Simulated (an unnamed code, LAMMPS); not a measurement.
# Amorphous ZrO2 at 5.20 g/cm^3 (84 atoms): relaxation and levels of theory

Which bonds does the relaxation leave, and how do the Kohn-Sham gap, forces and pressure change with k-mesh and functional?

Calculated with the unnamed code: Kohn-Sham DFT, PBE, PAW (set soft_2), plane waves; cutoff 420 eV, Γ point, fermi-dirac smearing of 0.025 eV.

**The cell**

Density at the start: 5.20 g/cm³. The cell holds 84 atoms: 28 Zr and 56 O. Cell: a = 10.328 Å, b = 10.328 Å, c = 10.328 Å, α = 90.0°, β = 90.0°, γ = 90.0°. 84 atoms (28 Zr, 56 O) placed at random at 5.2 g/cm³, melted at 5000 K for 10 ps at fixed volume with the Morse and Coulomb pair potential with partial charges (Pedone, Malavasi, Menziani, Cormack and Segre, J. Phys. Chem. B 110, 11780 (2006)). Quenched from 5000 K to 300 K at 50 K/ps and fixed volume, held 5 ps, then minimised at fixed cell.

The atoms were relaxed with PBE. The walk converged after 10 steps, with a largest force component of 0.0284 eV/Å; it began at an r.m.s. force component of 0.43 eV/Å. The energy fell by 22.6 meV an atom.

The input of the reference single point:

```yaml
crystal:
  lattice:
    - [10.3283, 0.0, 0.0]
    - [0.0, 10.3283, 0.0]
    - [0.0, 0.0, 10.3283]
  atoms:
    - { symbol: Zr, position: [0.88944, 0.38228, 0.53118] }
    - { symbol: Zr, position: [0.76771, 0.87172, 0.83569] }
    - { symbol: Zr, position: [0.68123, 0.49015, 0.78884] }
    - { symbol: Zr, position: [0.42545, 0.54666, 0.25684] }
    [... 78 atom lines left out ...]
    - { symbol: O, position: [0.50808, 0.68251, 0.39314] }
    - { symbol: O, position: [0.57167, 0.16672, 0.56464] }
kpoints:
  mp_grid: { grid: [1, 1, 1] }
hamiltonian:
  xc: pbe
scf:
  occupations: { method: fermi_dirac, width: 0.025 }
output:
  forces: true
  stress: true
  populations: true
  dos:
    method: { smearing: { sigma: 0.08 } }
    de: 0.05
    projected: { site_lists: { O: [O], Zr: [Zr] } }
  eigenvalues: true
  write_density: true
  write_potential: true
  volumetric_format: npy
```

**Bonds after relaxation**

Bonds by pair of elements; cutoffs follow the first minimum of g(r), held within bounds set by covalent radii, and pairs that aren't listed don't count as bonded:

```csv
pair A-B,cutoff (Å),bonds,mean length (Å),spread (Å),shortest (Å),B about A,A about B
O-Zr,2.88,179,2.17,0.148,1.91,3.20,6.39
```

How many atoms have how many bonded neighbours:

```csv
element,mean,2,3,4,6,7,8
O,3.20,2,41,13,0,0,0
Zr,6.39,0,0,0,18,9,1
```

**Levels of theory**

Single points at the relaxed geometry:

```
functional  k-mesh  Kohn-Sham gap (eV)  pressure (GPa)  r.m.s. force component (eV/Å)  SCF cycles     time
       PBE   1×1×1               3.530           -2.13                          0.008           9     12 s
       PBE   2×2×2               3.517           -2.12                          0.020           9  1.7 min
     HSE06   1×1×1               5.090           -7.48                          0.115          20  3.5 min
    r2SCAN   1×1×1               3.998           -5.42                          0.042          10     29 s
    PBEsol   1×1×1               3.475           -7.70                          0.063          10     13 s
```

The gap is that between the highest filled and lowest empty Kohn-Sham level on the run's k-points. Cutoffs: 420 eV for PBE, HSE06 and PBEsol; 500 eV for r2SCAN. Times come from shared hosts and are rough.

**Findings**

By these cutoffs 73 % of O atoms have 3 and 64 % of Zr atoms have 6 neighbours. The Kohn-Sham gap is 3.53 eV with PBE on the 1×1×1 mesh and 3.52 eV on 2×2×2. On the 1×1×1 mesh HSE06 changes the gap by +1.56 eV against PBE. Carrying that shift over to the 2×2×2 mesh gives 3.52 + 1.56 = 5.08 eV, an estimate that takes the shift to be alike at all k-points. On the reference's mesh the gap changes with r2SCAN by +0.47 eV and PBEsol by -0.06 eV. Against the reference the pressure changes with HSE06 by -5.4 GPa, r2SCAN by -3.3 GPa and PBEsol by -5.6 GPa; a negative change means a smaller volume than PBE would take. The denser mesh moves the energy by -0.8 meV/atom and the pressure by +0.01 GPa.

Limits: All single points share the geometry relaxed with PBE. The density was set when the cell was made, as one point of a scan, and needn't be that of the real material. One sample; tail or defect levels can set the gap of a disordered cell. The quench rate of 50 K/ps is many orders above laboratory rates, so the cell is likely richer in defects and strain than a real sample. The network of bonds at the start is that of the classical potential that made the cell, and needn't be the one that DFT or experiment would give. In some runs the program notes that it cut back its work space to fit the memory limit, the exchange threshold is loose for the stress and the SCF threshold is loose for the stress.

Measured cost of this study's runs, whether or not they are used above (ZrO2, 84 atoms), on shared hosts:

| program | run | level | k-mesh | cutoff | hardware | wall time |
| --- | --- | --- | --- | --- | --- | --- |
| unnamed code | SCF | PBE | 1×1×1 | 420 eV | 4 threads of Intel Xeon Platinum 8488C (Sapphire Rapids) | 8.9 s |
| unnamed code | relaxation of atoms | PBE | 1×1×1 | 420 eV | 4 threads of Intel Xeon Platinum 8488C (Sapphire Rapids) | 57 s |
| unnamed code | SCF and DOS | PBE | 1×1×1 | 420 eV | 4 threads of Intel Xeon Platinum 8488C (Sapphire Rapids) | 12 s |
| unnamed code | SCF and DOS | PBE | 2×2×2 | 420 eV | 4 threads of Intel Xeon Platinum 8488C (Sapphire Rapids) | 1.7 min |
| unnamed code | SCF and DOS | HSE06 | 1×1×1 | 420 eV | 4 threads of Intel Xeon Platinum 8488C (Sapphire Rapids) | 3.5 min |
| unnamed code | SCF and DOS | r2SCAN | 1×1×1 | 500 eV | 4 threads of Intel Xeon Platinum 8488C (Sapphire Rapids) | 29 s |
| unnamed code | SCF and DOS | PBEsol | 1×1×1 | 420 eV | 4 threads of Intel Xeon Platinum 8488C (Sapphire Rapids) | 13 s |

[Logs are printed without paths, hosts, clocks, repeated set-up lines and the standing remarks that a program may print on its own settings, such as how far it seeks lower states.]

[Hosts, paths, dates, database ids (printed as entryN), source tags and the programs' standing remarks are cut or masked in the printed files.]
